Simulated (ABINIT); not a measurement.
# WN2 (P-6m2): G0W0 in ABINIT against the bands in the screening

Aim: move the bands in the screening of a G0W0 run on WN2 (P-6m2) over a wide range.

Calculated with ABINIT 10.8.3; LDA and many-body steps on it, plane waves.

Most raw output is cut from this account.

### Step 1. The structure

The structure is hexagonal, space group P-6m2 (No. 187). The conventional cell has a = 2.916 Å, b = 2.916 Å, c = 3.901 Å, α = 90.00°, β = 90.00°, γ = 120.00°. W has 6 N at 2.09 Å nearest. N has 1 N at 1.42 Å and 3 W at 2.09 Å nearest. Farther neighbours and most contacts between anions are not listed.

The cell and positions are those that the Materials Project relaxed with its own functionals (PBE, PBE+U or r2SCAN), kept fixed. Spin-orbit coupling is left out unless a step names it.

### Step 2. Screening, 3×3×4 mesh, 20 bands, screening to 106.1 eV

This step: ABINIT 10.8.3; RPA screening on LDA, plane waves, norm-conserving pseudopotentials.

The RPA dielectric matrix is built and inverted for each q.

run.abi reads:

```
acell 3*1.0 Angstrom
rprim 
  2.916411721865 -0.000000000017 0.000000000000
  -1.458205860918 2.525686639039 0.000000000000
  0.000000000000 0.000000000000 3.901108730000
ntypat 2
znucl 74 7
natom 3
typat 1 2 2
xred 
  0.666666666667 0.333333333333 0.500000000000
  0.000000000000 -0.000000000000 0.818249040000
  0.000000000000 -0.000000000000 0.181750960000
pp_dirpath "pseudos"
pseudos "W.upf, N.upf"
ecut 36
ngkpt 3 3 4
nshiftk 1
shiftk 0 0 0
kptopt 1
chksymbreak 0
istwfk *1
occopt 1
irdwfk 1
optdriver 3
nband 20
ecuteps 3.9
inclvkb 2
awtr 1
symchi 1
indata_prefix "in"
outdata_prefix "out"
tmpdata_prefix "tmp"
```

Run with:

```bash
> OMP_NUM_THREADS=1 mpirun -n 4 abinit run.abi > log
```

Wall time 3.2 s (4 MPI ranks of Arm Neoverse V1, shared host); peak memory 0.37 GiB; 13 s of CPU time.

This step gave:

```yaml
eps_infinity_with_local_fields_on_this_mesh_along_the_program_s_q_direction: 16.85
the_same_without_local_fields: 18.19
plasma_frequency: 33.94 eV
plane_waves_in_the_screening_matrix: 73
```

Local fields lower ε∞ by 7 %. On a Γ-centred mesh this coarse the value itself is usually too large, while a short band sum pulls it down.

### Step 3. 20 bands

The self-energy is evaluated for the states that the input lists, and the levels follow from it, in one-shot runs by the linearised quasiparticle equation.

This step: G0W0 on LDA, plane waves, norm-conserving pseudopotentials.

run.abi, as its differences from that of step 2:

```diff
@@ -24,8 +24,19 @@
 irdwfk 1
-optdriver 3
-nband 20
+optdriver 4
+nband 23
+gwcalctyp 0
+ecutsigx 36
+symsigma 1
+nkptgw 3
+kptgw 
+  0.3333333333 0.3333333333 0.5000000000
+  0.3333333333 0.3333333333 0.0000000000
+  0.0000000000 0.0000000000 0.0000000000
+bdgw 
+  11 14
+  11 14
+  10 14
 ecuteps 3.9
-inclvkb 2
-awtr 1
-symchi 1
+irdscr 1
+ppmodel 1
 indata_prefix "in"
```

The job ended after 2.9 s (4 MPI ranks; peak memory 0.09 GiB; 11 s of CPU time).

This step gave:

| Item | Value |
| --- | --- |
| G0W0 gap on the points computed | 1.824 eV |
| starting gap on the mesh | 1.260 eV |
| k of the valence top | 0.3333, 0.3333, 0.5 |
| k of the conduction bottom | 0.3333, 0.3333, 0 |
| Z at the valence top | 0.8 |
| Z at the conduction bottom | 0.809 |
| least direct G0W0 gap on the computed points | 2.079 eV |

The gap on the mesh goes from 1.26 eV to 1.82 eV, a correction of +0.56 eV.

### Step 4. Screening, 3×3×4 mesh, 23 bands, screening to 106.1 eV

This step: RPA screening on LDA, plane waves, norm-conserving pseudopotentials.

run.abi, as its differences from that of step 3:

```diff
@@ -24,19 +24,8 @@
 irdwfk 1
-optdriver 4
+optdriver 3
 nband 23
-gwcalctyp 0
-ecutsigx 36
-symsigma 1
-nkptgw 3
-kptgw 
-  0.3333333333 0.3333333333 0.5000000000
-  0.3333333333 0.3333333333 0.0000000000
-  0.0000000000 0.0000000000 0.0000000000
-bdgw 
-  11 14
-  11 14
-  10 14
 ecuteps 3.9
-irdscr 1
-ppmodel 1
+inclvkb 2
+awtr 1
+symchi 1
 indata_prefix "in"
```

The job ended after 3.6 s (4 MPI ranks; peak memory 0.37 GiB).

This step gave:

```
ε∞ with local fields, on this mesh, along the program's q direction : 17.08
the same without local fields                                       : 18.41
plasma frequency                                                    : 33.94 eV
plane waves in the screening matrix                                 : 73
```

### Step 5. 23 bands

This step: G0W0 on LDA, plane waves, norm-conserving pseudopotentials.

run.abi, as its differences from that of step 4:

```diff
@@ -24,8 +24,19 @@
 irdwfk 1
-optdriver 3
+optdriver 4
 nband 23
+gwcalctyp 0
+ecutsigx 36
+symsigma 1
+nkptgw 3
+kptgw 
+  0.3333333333 0.3333333333 0.5000000000
+  0.3333333333 0.3333333333 0.0000000000
+  0.0000000000 0.0000000000 0.0000000000
+bdgw 
+  11 14
+  11 14
+  10 14
 ecuteps 3.9
-inclvkb 2
-awtr 1
-symchi 1
+irdscr 1
+ppmodel 1
 indata_prefix "in"
```

Wall time 2.9 s (4 MPI ranks); peak memory 0.09 GiB; 11 s of CPU time.

Numbers from this step:

| Property | Result |
| --- | --- |
| G0W0 gap on the points computed | 1.808 eV |
| starting gap on the mesh | 1.260 eV |
| k of the valence top | 0.3333, 0.3333, 0.5 |
| k of the conduction bottom | 0.3333, 0.3333, 0 |
| Z at the valence top | 0.808 |
| Z at the conduction bottom | 0.818 |
| least direct G0W0 gap on the computed points | 2.052 eV |

Against the run before, the gap moves by −0.016 eV.

### Step 6. Screening, 3×3×4 mesh, 39 bands, screening to 106.1 eV

This step: RPA screening on LDA, plane waves, norm-conserving pseudopotentials.

run.abi, as its differences from that of step 5:

```diff
@@ -24,19 +24,8 @@
 irdwfk 1
-optdriver 4
-nband 23
-gwcalctyp 0
-ecutsigx 36
-symsigma 1
-nkptgw 3
-kptgw 
-  0.3333333333 0.3333333333 0.5000000000
-  0.3333333333 0.3333333333 0.0000000000
-  0.0000000000 0.0000000000 0.0000000000
-bdgw 
-  11 14
-  11 14
-  10 14
+optdriver 3
+nband 39
 ecuteps 3.9
-irdscr 1
-ppmodel 1
+inclvkb 2
+awtr 1
+symchi 1
 indata_prefix "in"
```

Elapsed: 5.2 s, on 4 MPI ranks; peak memory 0.38 GiB; 20 s of CPU time.

Numbers from this step:

| Quantity | Value |
| --- | --- |
| ε∞ with local fields, on this mesh, along the program's q direction | 17.27 |
| the same without local fields | 18.58 |
| plasma frequency | 33.94 eV |
| plane waves in the screening matrix | 73 |

### Step 7. 39 bands

This step: G0W0 on LDA, plane waves, norm-conserving pseudopotentials.

run.abi, as its differences from that of step 6:

```diff
@@ -24,8 +24,19 @@
 irdwfk 1
-optdriver 3
-nband 39
+optdriver 4
+nband 23
+gwcalctyp 0
+ecutsigx 36
+symsigma 1
+nkptgw 3
+kptgw 
+  0.3333333333 0.3333333333 0.5000000000
+  0.3333333333 0.3333333333 0.0000000000
+  0.0000000000 0.0000000000 0.0000000000
+bdgw 
+  11 14
+  11 14
+  10 14
 ecuteps 3.9
-inclvkb 2
-awtr 1
-symchi 1
+irdscr 1
+ppmodel 1
 indata_prefix "in"
```

Run time: 2.9 s. Hardware: 4 MPI ranks; peak memory 0.09 GiB.

Numbers from this step:

```yaml
g0w0_gap_on_the_points_computed: 1.768 eV
starting_gap_on_the_mesh: 1.260 eV
k_of_the_valence_top: 0.3333, 0.3333, 0.5
k_of_the_conduction_bottom: 0.3333, 0.3333, 0
least_direct_g0w0_gap_on_the_computed_points: 1.996 eV
```

Against the run before, the gap moves by −0.040 eV.

### Step 8. Side by side

Times are wall times on 4 MPI ranks of Arm Neoverse V1, shared host, good to a factor of about two. A run's time includes the screening step that it read.

| run | mesh | bands | screening cutoff (eV) | DFT gap (eV) | gap on the mesh (eV) | direct (eV) | ε∞ used | time |
| --- | --- | --- | --- | --- | --- | --- | --- | --- |
| 20 bands | 3×3×4 | 23 | 106.1 | 1.260 | 1.824 | 2.079 | 16.85 | 6.1 s |
| 23 bands | 3×3×4 | 23 | 106.1 | 1.260 | 1.808 | 2.052 | 17.08 | 6.5 s |
| 39 bands | 3×3×4 | 23 | 106.1 | 1.260 | 1.768 | 1.996 | 17.27 | 8.1 s |

### Step 9. Outcome

| Property | Result |
| --- | --- |
| 20 bands | 1.824 eV |
| 23 bands | 1.808 eV |
| 39 bands | 1.768 eV |
| known limits | not at the basis limit; no spin-orbit coupling; coarse k mesh |

What this shows: The setting moved: bands in the screening. From 20 bands to 39 bands the gap moves by −0.06 eV. The last step still moves it by −0.040 eV. Bands and screening cutoff are coupled, so a series along one setting does not show full convergence. Bands and cutoff are finite, so the gap is not at the basis limit. The miss can reach some tenths of an eV and take either sign; the mesh is an error of its own. In the G0W0 runs levels were corrected at 3 k points alone, so a gap called «on the mesh» is the least over those, and an edge elsewhere would be missed. The 3×3×4 mesh is coarse for this cell, which bears on the long-range parts of exchange and screening. The many-body steps are scalar-relativistic: spin-orbit coupling is not in them.

[Paths, hosts, dates, memory and timing lines, banners, echoed tables and standing remarks are left out of the program output.]

[Logs are printed without paths, hosts, clocks, repeated set-up lines and the standing remarks that a program may print on its own settings, such as how far it seeks lower states.]

[Runs of the session that timed out or met a known fault of the program may be left out.]

[Hosts, paths, dates, database ids (printed as entryN), source tags and the programs' standing remarks are cut or masked in the printed files.]

[G0W0 gaps are taken among the corrected bands and points alone; a level outside them can change the order at an edge.]

[Where the unnamed code stands beside ABINIT at settings called matched, ABINIT's density can come from a denser mesh and the files from another edition; pairs whose starting gaps differed by over 0.03 eV were left out, so agreement reads better than it is.]
